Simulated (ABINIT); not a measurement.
**KF (Pm-3m): G0W0 in ABINIT against the wavefunction cutoff in GW**

Aim: move the wavefunction cutoff in GW of a G0W0 run on KF (Pm-3m) over a wide range.

Main program and level: ABINIT 10.8.3; LDA and many-body steps on it, plane waves.

This is a report of a sequence of runs, with most program output left out.

### Step 1. Set-up

It takes space group Pm-3m (No. 221, cubic). Conventional cell: a = 3.259 Å, b = 3.259 Å, c = 3.259 Å, α = 90.00°, β = 90.00°, γ = 90.00°. K has 8 F at 2.82 Å nearest. F has 8 K at 2.82 Å nearest. Farther neighbours and most contacts between anions are not listed.

Coordinates:

```cif
data_structure
_symmetry_space_group_name_H-M 'P 1'
_symmetry_Int_Tables_number 1
_cell_length_a 3.2590
_cell_length_b 3.2590
_cell_length_c 3.2590
_cell_angle_alpha 90.000
_cell_angle_beta 90.000
_cell_angle_gamma 90.000
_cell_volume 34.61
loop_
_atom_site_label
_atom_site_type_symbol
_atom_site_fract_x
_atom_site_fract_y
_atom_site_fract_z
_atom_site_occupancy
K1 K 0.00000 0.00000 0.00000 1
F2 F 0.50000 0.50000 0.50000 1
```

The cell and positions are those that the Materials Project relaxed with its own functionals (PBE, PBE+U or r2SCAN), kept fixed. This is not the form that KF usually takes at ambient conditions.

### Step 2. Screening, 4×4×4 mesh, 27 bands, screening to 106.1 eV

This step: ABINIT 10.8.3; RPA screening on LDA, plane waves, norm-conserving pseudopotentials.

The RPA dielectric matrix is built and inverted for each q.

Contents of run.abi:

```
acell 3*1.0 Angstrom
rprim 
  3.258955000000 0.000000000000 0.000000000000
  0.000000000000 3.258955000000 0.000000000000
  0.000000000000 0.000000000000 3.258955000000
ntypat 2
znucl 19 9
natom 2
typat 1 2
xred 
  0.000000000000 0.000000000000 0.000000000000
  0.500000000000 0.500000000000 0.500000000000
pp_dirpath "pseudos"
pseudos "K.upf, F.upf"
ecut 36
ngkpt 4 4 4
nshiftk 1
shiftk 0 0 0
kptopt 1
chksymbreak 0
istwfk *1
occopt 1
irdwfk 1
optdriver 3
nband 27
ecuteps 3.9
inclvkb 2
awtr 1
symchi 1
ecutwfn 10.8
indata_prefix "in"
outdata_prefix "out"
tmpdata_prefix "tmp"
```

Launch:

```sh
$ OMP_NUM_THREADS=1 mpirun -n 4 abinit run.abi > log
```

It took 2.2 s on 4 MPI ranks of Arm Neoverse V2, shared host; peak memory 0.07 GiB; 8.4 s of CPU time.

Numbers from this step:

```yaml
eps_infinity_with_local_fields_on_this_mesh_along_the_program_s_q_direction: 2.178
the_same_without_local_fields: 2.392
plasma_frequency: 25.12 eV
plane_waves_in_the_screening_matrix: 81
```

Local fields lower ε∞ by 9 %. On a Γ-centred mesh this coarse the value itself is usually too large, while a short band sum pulls it down.

### Step 3. 10.8 Ha

This step: G0W0 on LDA, plane waves, norm-conserving pseudopotentials.

Changes to run.abi since step 2:

```diff
@@ -23,8 +23,17 @@
 irdwfk 1
-optdriver 3
+optdriver 4
 nband 27
+gwcalctyp 0
+ecutsigx 10.8
+symsigma 1
+nkptgw 2
+kptgw 
+  0.5000000000 0.5000000000 0.0000000000
+  0.0000000000 0.0000000000 0.0000000000
+bdgw 
+  6 10
+  6 11
 ecuteps 3.9
-inclvkb 2
-awtr 1
-symchi 1
+irdscr 1
+ppmodel 1
 ecutwfn 10.8
```

Elapsed: 2 s, on 4 MPI ranks; peak memory 0.07 GiB; 7.6 s of CPU time.

This step gave:

* G0W0 gap on the points computed: 9.636 eV
* starting gap on the mesh: 5.937 eV
* k of the valence top: 0.5, 0.5, 0
* k of the conduction bottom: 0, 0, 0
* Z at the valence top: 0.823
* Z at the conduction bottom: 0.891
* least direct G0W0 gap on the computed points: 9.703 eV

### Step 4. Screening, 4×4×4 mesh, 27 bands, screening to 106.1 eV

This step: RPA screening on LDA, plane waves, norm-conserving pseudopotentials.

Changes to run.abi since step 3:

```diff
@@ -23,18 +23,9 @@
 irdwfk 1
-optdriver 4
+optdriver 3
 nband 27
-gwcalctyp 0
-ecutsigx 10.8
-symsigma 1
-nkptgw 2
-kptgw 
-  0.5000000000 0.5000000000 0.0000000000
-  0.0000000000 0.0000000000 0.0000000000
-bdgw 
-  6 10
-  6 11
 ecuteps 3.9
-irdscr 1
-ppmodel 1
-ecutwfn 10.8
+inclvkb 2
+awtr 1
+symchi 1
+ecutwfn 18
 indata_prefix "in"
```

Elapsed: 2.8 s, on 4 MPI ranks; peak memory 0.08 GiB; 11 s of CPU time.

Numbers from this step:

```
ε∞ with local fields, on this mesh, along the program's q direction : 2.104
the same without local fields                                       : 2.300
plasma frequency                                                    : 25.23 eV
plane waves in the screening matrix                                 : 81
```

### Step 5. 18 Ha

The self-energy is evaluated for the states that the input lists, and the levels follow from it, in one-shot runs by the linearised quasiparticle equation.

This step: G0W0 on LDA, plane waves, norm-conserving pseudopotentials.

Changes to run.abi since step 4:

```diff
@@ -23,8 +23,17 @@
 irdwfk 1
-optdriver 3
+optdriver 4
 nband 27
+gwcalctyp 0
+ecutsigx 18
+symsigma 1
+nkptgw 2
+kptgw 
+  0.5000000000 0.5000000000 0.0000000000
+  0.0000000000 0.0000000000 0.0000000000
+bdgw 
+  6 10
+  6 11
 ecuteps 3.9
-inclvkb 2
-awtr 1
-symchi 1
+irdscr 1
+ppmodel 1
 ecutwfn 18
```

Run time: 2.1 s. Hardware: 4 MPI ranks; peak memory 0.08 GiB; 8.1 s of CPU time.

Numbers from this step:

| Item | Value |
| --- | --- |
| G0W0 gap on the points computed | 9.95 eV |
| starting gap on the mesh | 5.937 eV |
| k of the valence top | 0.5, 0.5, 0 |
| k of the conduction bottom | 0, 0, 0 |
| Z at the valence top | 0.808 |
| Z at the conduction bottom | 0.891 |
| least direct G0W0 gap on the computed points | 10.01 eV |

The gap on the mesh goes from 5.94 eV to 9.95 eV, a correction of +4.01 eV.

### Step 6. Screening, 4×4×4 mesh, 27 bands, screening to 106.1 eV

This step: RPA screening on LDA, plane waves, norm-conserving pseudopotentials.

Changes to run.abi since step 5:

```diff
@@ -23,18 +23,9 @@
 irdwfk 1
-optdriver 4
+optdriver 3
 nband 27
-gwcalctyp 0
-ecutsigx 18
-symsigma 1
-nkptgw 2
-kptgw 
-  0.5000000000 0.5000000000 0.0000000000
-  0.0000000000 0.0000000000 0.0000000000
-bdgw 
-  6 10
-  6 11
 ecuteps 3.9
-irdscr 1
-ppmodel 1
-ecutwfn 18
+inclvkb 2
+awtr 1
+symchi 1
+ecutwfn 27
 indata_prefix "in"
```

Run time: 2.6 s. Hardware: 4 MPI ranks; peak memory 0.09 GiB; 10 s of CPU time.

This step gave:

* ε∞ with local fields, on this mesh, along the program's q direction: 2.085
* the same without local fields: 2.277
* plasma frequency: 25.25 eV
* plane waves in the screening matrix: 81

### Step 7. 27 Ha

This step: G0W0 on LDA, plane waves, norm-conserving pseudopotentials.

Changes to run.abi since step 6:

```diff
@@ -23,8 +23,17 @@
 irdwfk 1
-optdriver 3
+optdriver 4
 nband 27
+gwcalctyp 0
+ecutsigx 27
+symsigma 1
+nkptgw 2
+kptgw 
+  0.5000000000 0.5000000000 0.0000000000
+  0.0000000000 0.0000000000 0.0000000000
+bdgw 
+  6 10
+  6 11
 ecuteps 3.9
-inclvkb 2
-awtr 1
-symchi 1
+irdscr 1
+ppmodel 1
 ecutwfn 27
```

It took 2.2 s on 4 MPI ranks; peak memory 0.1 GiB; 8.3 s of CPU time.

This step gave:

| Property | Result |
| --- | --- |
| G0W0 gap on the points computed | 10.06 eV |
| starting gap on the mesh | 5.937 eV |
| k of the valence top | 0.5, 0.5, 0 |
| k of the conduction bottom | 0, 0, 0 |
| least direct G0W0 gap on the computed points | 10.12 eV |

Against the run before, the gap moves by +0.112 eV.

### Step 8. Screening, 4×4×4 mesh, 27 bands, screening to 106.1 eV

This step: RPA screening on LDA, plane waves, norm-conserving pseudopotentials.

Changes to run.abi since step 7:

```diff
@@ -23,18 +23,8 @@
 irdwfk 1
-optdriver 4
+optdriver 3
 nband 27
-gwcalctyp 0
-ecutsigx 27
-symsigma 1
-nkptgw 2
-kptgw 
-  0.5000000000 0.5000000000 0.0000000000
-  0.0000000000 0.0000000000 0.0000000000
-bdgw 
-  6 10
-  6 11
 ecuteps 3.9
-irdscr 1
-ppmodel 1
-ecutwfn 27
+inclvkb 2
+awtr 1
+symchi 1
 indata_prefix "in"
```

The job ended after 4 s (4 MPI ranks; peak memory 0.43 GiB; 16 s of CPU time).

Numbers from this step:

| Quantity | Value |
| --- | --- |
| ε∞ with local fields, on this mesh, along the program's q direction | 2.084 |
| the same without local fields | 2.276 |
| plasma frequency | 25.25 eV |
| plane waves in the screening matrix | 81 |

### Step 9. 36 Ha

This step: G0W0 on LDA, plane waves, norm-conserving pseudopotentials.

Changes to run.abi since step 8:

```diff
@@ -23,8 +23,17 @@
 irdwfk 1
-optdriver 3
+optdriver 4
 nband 27
+gwcalctyp 0
+ecutsigx 36
+symsigma 1
+nkptgw 2
+kptgw 
+  0.5000000000 0.5000000000 0.0000000000
+  0.0000000000 0.0000000000 0.0000000000
+bdgw 
+  6 10
+  6 11
 ecuteps 3.9
-inclvkb 2
-awtr 1
-symchi 1
+irdscr 1
+ppmodel 1
 indata_prefix "in"
```

The job ended after 2.5 s (4 MPI ranks; peak memory 0.13 GiB; 9.7 s of CPU time).

Numbers from this step:

- G0W0 gap on the points computed: 10.09 eV
- starting gap on the mesh: 5.937 eV
- k of the valence top: 0.5, 0.5, 0
- k of the conduction bottom: 0, 0, 0
- least direct G0W0 gap on the computed points: 10.15 eV

Against the run before, the gap moves by +0.030 eV.

### Step 10. Side by side

Times are wall times on 4 MPI ranks of Arm Neoverse V2, shared host, good to a factor of about two. A run's time includes the screening step that it read.

```
    run   mesh  bands  screening cutoff (eV)  DFT gap (eV)  gap on the mesh (eV)  direct (eV)  ε∞ used   time
10.8 Ha  4×4×4     27                  106.1         5.937                 9.636        9.703     2.18  4.2 s
  18 Ha  4×4×4     27                  106.1         5.937                 9.950       10.014     2.10  4.9 s
  27 Ha  4×4×4     27                  106.1         5.937                10.062       10.122     2.09  4.8 s
  36 Ha  4×4×4     27                  106.1         5.937                10.092       10.151     2.08  6.5 s
```

### Step 11. What came out

```yaml
10p8_ha: 9.636 eV
18_ha: 9.950 eV
27_ha: 10.062 eV
36_ha: 10.092 eV
known_limits: not at the basis limit; coarse k mesh
```

What this shows: The setting moved: wavefunction cutoff in GW. From 10.8 Ha to 36 Ha the gap moves by +0.46 eV. The last step still moves it by +0.030 eV. Bands and screening cutoff are coupled, so a series along one setting does not show full convergence. The exchange cutoff follows the wavefunction cutoff here. Bands and cutoff are finite, so the gap is not at the basis limit. The miss can reach some tenths of an eV and take either sign; the mesh is an error of its own. In the G0W0 runs levels were corrected at 2 k points alone, so a gap called «on the mesh» is the least over those, and an edge elsewhere would be missed. The 4×4×4 mesh is coarse for this cell, which bears on the long-range parts of exchange and screening.

[Paths, hosts, dates, memory and timing lines, banners, echoed tables and standing remarks are left out of the program output.]

[Logs are printed without paths, hosts, clocks, repeated set-up lines and the standing remarks that a program may print on its own settings, such as how far it seeks lower states.]

[Runs of the session that timed out or met a known fault of the program may be left out.]

[Hosts, paths, dates, database ids (printed as entryN), source tags and the programs' standing remarks are cut or masked in the printed files.]

[G0W0 gaps are taken among the corrected bands and points alone; a level outside them can change the order at an edge.]

[Where the unnamed code stands beside ABINIT at settings called matched, ABINIT's density can come from a denser mesh and the files from another edition; pairs whose starting gaps differed by over 0.03 eV were left out, so agreement reads better than it is.]
